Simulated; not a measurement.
# Magnetic state of MnGa2Se4 from several starts

Aim: find out whether MnGa2Se4 carries moments, and which collinear order costs least.

Method: PBEsol with U = 4 eV on Mn d; plane-wave spin-polarised DFT, collinear, default PAW files, self-consistent single point.

## 1. The starting structure

Symmetry: I-42m, No. 121, tetragonal system. The conventional cell has a = 5.467 Å, b = 5.467 Å, c = 11.667 Å, α = 90.00°, β = 90.00°, γ = 90.00°. Mn has 4 Se at 2.53 Å nearest. Nearest to Ga lie 4 Se at 2.43 Å. Se has 2 Ga at 2.43 Å and 1 Mn at 2.53 Å nearest. Farther neighbours and most contacts between anions are not listed.

## 2. Run 1 (ferro +)

The density is converged from the given moments; the state reached depends on that start.

All moments start parallel, the simplest order.

input.yaml

```yaml
crystal:
  lattice:
    - [-2.7337216273, 2.7337216273, 5.8334330866]
    - [2.7337216273, -2.7337216273, 5.8334330866]
    - [2.7337216273, 2.7337216273, -5.8334330866]
  atoms:
    - { symbol: Mn, position: [0.5, 0.5, 0.0], spin: 4.5 }
    - { symbol: Ga, position: [0.75, 0.25, 0.5] }
    - { symbol: Ga, position: [0.25, 0.75, 0.5] }
    - { symbol: Se, position: [0.35562149, 0.35562149, 0.46282322] }
    - { symbol: Se, position: [0.89279828, 0.89279828, 0.53717678] }
    - { symbol: Se, position: [0.10720172, 0.64437851, 0.0] }
    - { symbol: Se, position: [0.64437851, 0.10720172, 0.0] }
magnetization:
  spin_polarized: true
kpoints:
  mp_grid: { grid: [8, 8, 8] }
hamiltonian:
  xc: pbesol
  hubbard:
    sites: [{ species: Mn, l: d, u_eff: 4.0 }]
    projectors: ortho-atomic
scf:
  occupations: { method: fermi_dirac, width: 0.1 }
checkpoint:
  write: ground.run
  compress: false
  write_wavefunctions: false
  write_every: 100000
```

Command:

```
$ dft run input.yaml --threads 4 --pin off --max-ram 8192MiB --backend cpu --events-out ev --progress --plain --runs-dir out
```

Numbers of over 12 decimals in the logs are rounded to 6 here.

The program printed:

```text
Engine: dft, aarch64-unknown-linux-gnu
Pseudopotentials: kind: paw
Pseudopotential: Mn, paw, valence charge 15, recommended cutoff 420 eV (normal), Mn.paw
Pseudopotential: Ga, paw, valence charge 13, recommended cutoff 420 eV (normal), Ga.paw
Pseudopotential: Se, paw, valence charge 16, recommended cutoff 420 eV (normal), Se.paw
Functional definition: PBEsol
  exchange = pbesol_x
  correlation = pbesol_c
Crystal: 7 atoms, lattice volume = 174.378 Å³
Basis set: ecut = 420 eV, 3427 PW (Γ)
Bands: 66, of which v1, the nominal top of the filled ones, is band 53 counted from 1 (52 counted from 0)
Symmetry: 8 space group operations
Space group: I-42m (ITA 121), of the structure as read, at distance tolerance 5.6e-5 Å
Magnetic group: BNS 121.327 (UNI 987), of the structure as read, at distance tolerance 5.6e-5 Å
k-points: 59 of 512 (time reversal used)
Non-local potential: Mn, projectors of the file, l = 0: 3, l = 1: 2, l = 2: 3, l = 3: 1
Non-local potential: Ga, projectors of the file, l = 0: 2, l = 1: 2, l = 2: 3, l = 3: 1
Non-local potential: Se, projectors of the file, l = 0: 2, l = 1: 2, l = 2: 3, l = 3: 1
PAW form: soft (Blöchl's): semilocal exchange-correlation on the pseudo side does not see the compensation charge
PAW frozen core: Mn, regenerated for the run's functional, and the local potential with it (the file was generated under x = pbe(κ = 0.804, μ = 0.219515), c = pbe(β = 0.066725))
PAW frozen core: Ga, regenerated for the run's functional, and the local potential with it (the file was generated under x = pbe(κ = 0.804, μ = 0.219515), c = pbe(β = 0.066725))
PAW frozen core: Se, regenerated for the run's functional, and the local potential with it (the file was generated under x = pbe(κ = 0.804, μ = 0.219515), c = pbe(β = 0.066725))
PAW one-centre angular grid: Mn, 590 points (default); XC on 64 Gauss nodes
PAW one-centre angular grid: Ga, 590 points (default); XC on 64 Gauss nodes
PAW one-centre angular grid: Se, 590 points (default); XC on 64 Gauss nodes
Initial density: superposition of atomic densities (chi_scale 0.1, normalization cell, long waves kept (reshape's long-wave potential 0.01 eV rms))
Starting moments: Σ|m| = 4.5 μB on 1 of 7 sites
Initial wavefunctions: pseudopotential atomic-orbital guess
Functional: x = pbesol(κ = 0.804, μ = 0.123457), c = pbesol(β = 0.046)
SCF iter   1: F=—  HF=-33055.742970 eV  |F-HF|=—  |Δ(HF+E_count)|=         —  Δρ=4.18e-2 (↑3.10e-2 ↓4.18e-2)  dr2=1.19e1  dr2_m=1.02e-1  M=4.805 μB ∫|m|=4.822 μB  β_m=0.30  ethr=3.10e-3  ⟨swp⟩=6.0  Hψ=26428  notcnv=0  defer=8
preconditioner: auto → Kerker (q_TF=auto, 2.507 Å⁻¹)  [metal: Δε(μ)=0.015 eV  Ē_g=12.802 eV  σ=0.100 eV  W_gap=0.04  n_scr=36 (ndim 8)  ℏωp=21.2 eV  f_vac=0.026  D(μ)=1.55/eV (n_scr^D=2)]
spin=Collinear: Kerker preconditioning applied to the charge; magnetization (m = ρ↑ − ρ↓) channel mixes plain (no charge-response kernel on spin).
SCF iter   2: F=—  HF=-33054.609210 eV  |F-HF|=—  |Δ(HF+E_count)|=    1.13e0  Δρ=1.73e-2 (↑1.73e-2 ↓1.45e-2)  dr2=1.54e0  dr2_m=9.37e-2  M=4.999 μB ∫|m|=5.015 μB  β_m=1.00  ethr=3.10e-3  ⟨swp⟩=2.8  Hψ=16743  notcnv=0  defer=469
preconditioner: auto → Resta (q_TF=auto, 2.507 Å⁻¹)  ε∞=3.7  [insulator: Δε(μ)=0.657 eV  Ē_g=13.013 eV  σ=0.100 eV  W_gap=0.87  n_scr=36 (ndim 8)  ℏωp=21.2 eV  f_vac=0.028  D(μ)=0.01/eV (n_scr^D=0)  ε∞_Penn≈3.7]
spin=Collinear: Resta preconditioning applied to the charge; magnetization (m = ρ↑ − ρ↓) channel mixes plain (no charge-response kernel on spin).
SCF iter   3: F=—  HF=-33054.504622 eV  |F-HF|=—  |Δ(HF+E_count)|=   1.05e-1  Δρ=1.01e-2 (↑1.01e-2 ↓9.14e-3)  dr2=5.96e-1  dr2_m=8.72e-3  M=4.999 μB ∫|m|=5.038 μB  β_m=1.00  ethr=1.46e-3  ⟨swp⟩=2.2  Hψ=9564  notcnv=0  defer=429
SCF iter   4: F=—  HF=-33054.392739 eV  |F-HF|=—  |Δ(HF+E_count)|=   1.12e-1  Δρ=2.67e-3 (↑1.69e-3 ↓2.67e-3)  dr2=2.29e-2  dr2_m=3.55e-3  M=4.999 μB ∫|m|=5.060 μB  β_m=1.00  ethr=5.67e-4  ⟨swp⟩=2.8  Hψ=11866  notcnv=0  defer=429
SCF iter   5: F=—  HF=-33054.424835 eV  |F-HF|=—  |Δ(HF+E_count)|=   3.21e-2  Δρ=1.41e-3 (↑1.37e-3 ↓1.41e-3)  dr2=1.61e-2  dr2_m=1.29e-4  M=4.999 μB ∫|m|=5.070 μB  β_m=1.00  ethr=2.18e-5  ⟨swp⟩=1.2  Hψ=8721  notcnv=0  defer=389
SCF iter   6: F=—  HF=-33054.446794 eV  |F-HF|=—  |Δ(HF+E_count)|=   2.20e-2  Δρ=5.18e-4 (↑5.18e-4 ↓3.52e-4)  dr2=8.85e-4  dr2_m=2.35e-5  M=4.999 μB ∫|m|=5.072 μB  β_m=0.30  ethr=1.53e-5  ⟨swp⟩=2.0  Hψ=9643  notcnv=0  defer=389
Mixer restart at iter 6: flushing history
spin-set hold released at iteration 6 (site moments contracting): the magnetisation degrees of freedom join the quasi-Newton model from the next iteration; the mixer history was flushed
SCF iter   7: F=—  HF=-33054.456787 eV  |F-HF|=—  |Δ(HF+E_count)|=   9.99e-3  Δρ=3.56e-4 (↑3.56e-4 ↓2.21e-4)  dr2=3.41e-4  dr2_m=2.73e-5  M=4.999 μB ∫|m|=5.073 μB  β_m=0.65  ethr=8.42e-7  ⟨swp⟩=2.0  Hψ=12495  notcnv=0  defer=389
SCF iter   8: F=—  HF=-33054.467076 eV  |F-HF|=—  |Δ(HF+E_count)|=   1.03e-2  Δρ=3.76e-4 (↑3.76e-4 ↓1.10e-4)  dr2=2.18e-4  dr2_m=4.45e-5  M=4.999 μB ∫|m|=5.074 μB  β_m=0.57  ethr=3.25e-7  ⟨swp⟩=2.0  Hψ=13590  notcnv=0  defer=389
SCF iter   9: F=—  HF=-33054.467001 eV  |F-HF|=—  |Δ(HF+E_count)|=   7.47e-5  Δρ=7.50e-5 (↑7.17e-5 ↓7.50e-5)  dr2=2.26e-5  dr2_m=6.36e-6  M=4.999 μB ∫|m|=5.075 μB  β_m=0.73  ethr=2.08e-7  ⟨swp⟩=2.0  Hψ=13660  notcnv=0  defer=389
SCF iter  10: F=—  HF=-33054.467014 eV  |F-HF|=—  |Δ(HF+E_count)|=   1.28e-5  Δρ=1.87e-5 (↑1.87e-5 ↓1.57e-5)  dr2=2.48e-6  dr2_m=1.46e-7  M=4.999 μB ∫|m|=5.075 μB  β_m=0.85  ethr=2.16e-8  ⟨swp⟩=2.0  Hψ=9176  notcnv=0  defer=389
SCF iter  11: F=—  HF=-33054.467016 eV  |F-HF|=—  |Δ(HF+E_count)|=   2.43e-6  Δρ=8.69e-6 (↑8.69e-6 ↓5.63e-6)  dr2=3.53e-7  dr2_m=1.33e-8  M=4.999 μB ∫|m|=5.075 μB  β_m=0.83  ethr=2.36e-9  ⟨swp⟩=2.0  Hψ=13283  notcnv=0  defer=389
iter 12 met the thresholds in force, and the SCF goes on: an eigenvalue changes by 0.63 meV, over its tolerance of 0.50 meV (output.eigenvalues, Limitations)
SCF iter  12: F=-33054.467017 eV  HF=-33054.467017 eV  |F-HF|=2.79e-8  |Δ(HF+E_count)|=   1.95e-7  Δρ=2.87e-6 (↑2.62e-6 ↓2.87e-6)  dr2=8.07e-8  dr2_m=4.51e-10  M=4.999 μB ∫|m|=5.075 μB  β_m=0.85  ethr=9.52e-11  ⟨swp⟩=3.8  Hψ=20624  notcnv=0
SCF iter  13: F=-33054.467017 eV  HF=-33054.467017 eV  |F-HF|=1.35e-8  |Δ(HF+E_count)|=   6.84e-8  Δρ=1.56e-6 (↑1.56e-6 ↓1.01e-6)  dr2=1.05e-8  dr2_m=3.73e-10  M=4.999 μB ∫|m|=5.075 μB  ethr=7.68e-11  ⟨swp⟩=1.9  Hψ=19502  notcnv=0
SCF 1 converged in 13 iterations: F = -33054.467017 eV  dr2 = 1.05e-8
  greatest PAW one-centre occupation: 1.003 electrons in one spin orbital (limit 2), on the Mn atom at site 0 (counted from 0), in its partial waves of l = 1
SCF converged after 13 iterations
an eigenvalue changed by more than its tolerance at an iteration that met the thresholds in force, so the SCF went on 1 time: the last check found none over its tolerance
Magnetization: 4.9993 μB (54.9997 up, 50.0003 down)
Absolute magnetization: 5.0744 μB (∫|ρ↑−ρ↓|, with the PAW one-centre terms)
Spin contamination: 0.0236 ħ² per cell (⟨S²⟩ above its minimum at these occupations)
Per-site moments (μB) at R_I (Å): [(4.359953, 1.044606), (0.015693, 1.002897), (0.015693, 1.002897), (0.00744185, 1.002897), (0.00744185, 1.002897), (0.00744185, 1.002897), (0.00744185, 1.002897)]
Free energy (F): -33054.467017 eV
Harris-Foulkes:  -33054.467017 eV  (|F-HF|=1.35e-8)
Internal energy: -33054.466486 eV  (E = F + TS)
E sigma→0 (E₀):  -33054.466751 eV
Entropy (-TS):   -0.000531 eV (-0.076 meV/atom)
Fermi energy:    7.441909 eV
--- Per-component energies (eV) ---
  E_band       = -2099.394452
  E_kinetic    = 1002.112996
  E_local      = -17078.128227  (includes V_loc(G=0)·N_el)
  E_nonlocal   = -1263.562864
  E_hartree    = 8079.089957
  E_xc         = -658.566693
  E_vxc        = -647.562111  (∫ρ·V_xc dr)
  E_hubbard    = 0.651336  (on-site DFT+U / exact-exchange correction)
  E_vhub       = -9.259273  (the Hubbard potential's part of the band-sum identity)
  E_paw        = -12648.995461  (= ΣΔE_a)
  E_vpaw       = -261.173573  (= ΣTr[D̂ρ^β])
  E_aug_tail   = -0.002631  (compensation charges beyond the density's cutoff)
  E_ewald      = -10492.994307
  E_core_change = 5.929408  (= ΣΔE_core)
  E_smearing   = -0.000531  (= −TS)
  E_closure    = 0.000000  (closes the sum)
  Σ components = -33054.467017   (vs F -33054.467017, Δ=0.00e0)
Occupation matrices written to <dir>
```

The job ended after 50 s (4 threads of Arm Neoverse V1, shared host; peak memory 1.4 GiB).

Reading the cycles: dr2 is the Hartree energy of the density residual (eV), the measure of convergence; HF is the Harris–Foulkes estimate of the energy, which meets the free energy F at convergence.

Site moment by atom:

| atom | site moment (μB) |
| --- | --- |
| Mn1 | 4.36 |
| Ga2 | 0.02 |
| Ga3 | 0.02 |
| Se4 | 0.01 |
| Se5 | 0.01 |
| Se6 | 0.01 |
| Se7 | 0.01 |

The run ends ferromagnetic, with moments up to 4.36 μB.

## 3. Order 2, typed as antiferro q=(0,0,1/2) +−

Wavevectors q are in fractions of the reciprocal vectors of the first cell as typed.

Now an order with opposed moments, at the same cutoff and smearing.

The shells start from the occupation matrices of the lowest run so far, in the hope that the orders share one orbital state.

The cell is doubled to 14 atoms to hold this order.

input.yaml

```yaml
crystal:
  lattice:
    - [-2.7337216273, 2.7337216273, 5.8334330866]
    - [2.7337216273, -2.7337216273, 5.8334330866]
    - [5.4674432546, 5.4674432546, -11.6668661732]
  atoms:
    - { symbol: Mn, position: [0.5, 0.5, 0.0], spin: 4.5 }
    - { symbol: Mn, position: [0.5, 0.5, 0.5], spin: -4.5 }
    - { symbol: Ga, position: [0.75, 0.25, 0.25] }
    - { symbol: Ga, position: [0.75, 0.25, 0.75] }
    - { symbol: Ga, position: [0.25, 0.75, 0.25] }
    - { symbol: Ga, position: [0.25, 0.75, 0.75] }
    - { symbol: Se, position: [0.35562149, 0.35562149, 0.23141161] }
    - { symbol: Se, position: [0.35562149, 0.35562149, 0.73141161] }
    - { symbol: Se, position: [0.89279828, 0.89279828, 0.26858839] }
    - { symbol: Se, position: [0.89279828, 0.89279828, 0.76858839] }
    - { symbol: Se, position: [0.10720172, 0.64437851, 0.0] }
    - { symbol: Se, position: [0.10720172, 0.64437851, 0.5] }
    - { symbol: Se, position: [0.64437851, 0.10720172, 0.0] }
    - { symbol: Se, position: [0.64437851, 0.10720172, 0.5] }
magnetization:
  spin_polarized: true
kpoints:
  mp_grid: { grid: [8, 8, 4] }
hamiltonian:
  xc: pbesol
  hubbard:
    occupation_matrices:
      a0_more:
        matrix:
          - [0.9964, 0.0, 0.0, 0.0, 0.0]
          - [0.0, 0.9918, 0.0, 0.0, 0.0]
          - [0.0, 0.0, 0.9918, 0.0, 0.0]
          - [0.0, 0.0, 0.0, 0.9942, 0.0]
          - [0.0, 0.0, 0.0, 0.0, 0.991]
      a0_less:
        matrix:
          - [0.0339, 0.0, 0.0, 0.0, 0.0]
          - [0.0, 0.0929, 0.0, 0.0, 0.0]
          - [0.0, 0.0, 0.0929, 0.0, 0.0]
          - [0.0, 0.0, 0.0, 0.0183, 0.0]
          - [0.0, 0.0, 0.0, 0.0, 0.0777]
    sites:
      - { site: 0, l: d, u_eff: 4.0, starting_ns: [{ spin: up, occupation_matrix: a0_more }, { spin: down, occupation_matrix: a0_less }] }
      - { site: 1, l: d, u_eff: 4.0, starting_ns: [{ spin: up, occupation_matrix: a0_less }, { spin: down, occupation_matrix: a0_more }] }
    projectors: ortho-atomic
scf:
  occupations: { method: fermi_dirac, width: 0.1 }
  lower_state_search: "off"
checkpoint:
  write: ground.run
  compress: false
  write_wavefunctions: false
  write_every: 100000
output:
  write_density: true
  write_potential: true
  elf: true
  volumetric_format: npy
```

The program printed:

```text
[...]
Crystal: 14 atoms, lattice volume = 348.757 Å³
Basis set: ecut = 420 eV, 6831 PW (Γ)
Bands: 132, of which v1, the nominal top of the filled ones, is band 105 counted from 1 (104 counted from 0)
Symmetry: 4 space group operations
[...]
k-points: 55 of 256 (time reversal used)
[...]
Starting moments: Σ|m| = 9 μB on 2 of 14 sites
Starting magnetic order: antiferromagnet; a translation exchanges its spin sublattices: spin-degenerate at every k-point
[...]
SCF iter   1: F=—  HF=-66111.745176 eV  |F-HF|=—  |Δ(HF+E_count)|=         —  Δρ=3.82e-2 (↑3.82e-2 ↓3.82e-2)  dr2=2.56e1  dr2_m=2.63e-1  M=0.000 μB ∫|m|=9.300 μB  β_m=0.30  ethr=3.10e-3  ⟨swp⟩=5.7  Hψ=24853  notcnv=0  defer=64
[...]
SCF iter  11: F=-66108.945331 eV  HF=-66108.945331 eV  |F-HF|=2.01e-8  |Δ(HF+E_count)|=   1.18e-6  Δρ=1.35e-6 (↑1.35e-6 ↓1.35e-6)  dr2=3.55e-8  dr2_m=2.82e-10  M=0.000 μB ∫|m|=10.030 μB  ethr=4.76e-11  ⟨swp⟩=8.8  Hψ=30304  notcnv=0
SCF 1 converged in 11 iterations: F = -66108.945331 eV  dr2 = 3.55e-8
[...]
SCF converged after 11 iterations
Magnetization: 0.0000 μB (105.0000 up, 105.0000 down)
Absolute magnetization: 10.0352 μB (∫|ρ↑−ρ↓|, with the PAW one-centre terms)
[...]
Per-site moments (μB) at R_I (Å): [(4.356670, 1.044606), (-4.356670, 1.044606), (-8.26887168162773e-17, 1.002897), (2.900320148359226e-17, 1.002897), (6.176580381400303e-17, 1.002897), (-8.091746359688407e-17, 1.002897), (-0.00149384, 1.002897), (0.00149384, 1.002897), (0.00149384, 1.002897), (-0.00149384, 1.002897), (-0.00652664, 1.002897), (0.00652664, 1.002897), (-0.00652664, 1.002897), (0.00652664, 1.002897)]
Free energy (F): -66108.945331 eV
[...]
Internal energy: -66108.944484 eV  (E = F + TS)
E sigma→0 (E₀):  -66108.944908 eV
Entropy (-TS):   -0.000847 eV (-0.061 meV/atom)
Fermi energy:    7.443941 eV
[...]
--- Specified on-site occupations, and those of the state reported ---
  electrons in the specified blocks: 10.5618 specified, 10.5659 found
  site 1 (l=d) ↑: largest change of an orbital's occupation 0.0007; electrons 0.3157 specified, 0.3185 found; spectral distance 0.0012
  site 0 (l=d) ↓: largest change of an orbital's occupation 0.0007; electrons 0.3157 specified, 0.3185 found; spectral distance 0.0012
[...]
--- Band table (eV; the first three rows and the last of 110) ---
  k-point 0 ↑: bands = [... 101 lower, 6.2584, 6.3648, 6.7756, 6.8768, 7.7131, 8.0791, 8.9655, 9.4507, ... 23 higher]
  k-point 1 ↑: bands = [... 101 lower, 6.1541, 6.2536, 6.3016, 6.8297, 8.3116, 8.7465, 9.2443, 9.4374, ... 23 higher]
  k-point 2 ↑: bands = [... 101 lower, 5.5733, 5.8141, 6.3219, 6.8582, 8.7331, 8.9564, 9.4813, 9.7579, ... 23 higher]
  k-point 54 ↓: bands = [... 101 lower, 5.6778, 5.9239, 6.1187, 6.4885, 8.8168, 8.8564, 9.0650, 9.3274, ... 23 higher]
Occupation matrices written to <dir>
```

The job ended after 2.3 min (4 threads; peak memory 3.7 GiB; 9 min of CPU time).

Site moment by atom:

| atom | site moment (μB) |
| --- | --- |
| Mn1 | 4.36 |
| Mn2 | -4.36 |
| Ga3 | 0.00 |
| Ga4 | 0.00 |
| Ga5 | 0.00 |
| Ga6 | 0.00 |
| Se7 | 0.00 |
| Se8 | 0.00 |
| Se9 | 0.00 |
| Se10 | 0.00 |
| Se11 | -0.01 |
| Se12 | 0.01 |
| Se13 | -0.01 |
| Se14 | 0.01 |

The run ends antiferromagnetic, with moments up to 4.36 μB, 0.807 meV an atom below the first run in free energy.

[end of part 1 of 2]

[Logs and program files are shortened in this print: banners, set-up blocks, solver, clock and traceback lines can be left out without a mark of their own.]

[Logs are printed without paths, hosts, clocks, repeated set-up lines and the standing remarks that a program may print on its own settings, such as how far it seeks lower states.]

[Hosts, paths, dates, database ids (printed as entryN), source tags and the programs' standing remarks are cut or masked in the printed files.]

[Where a cell is said to come from a database of computed structures, the database is the Materials Project.]
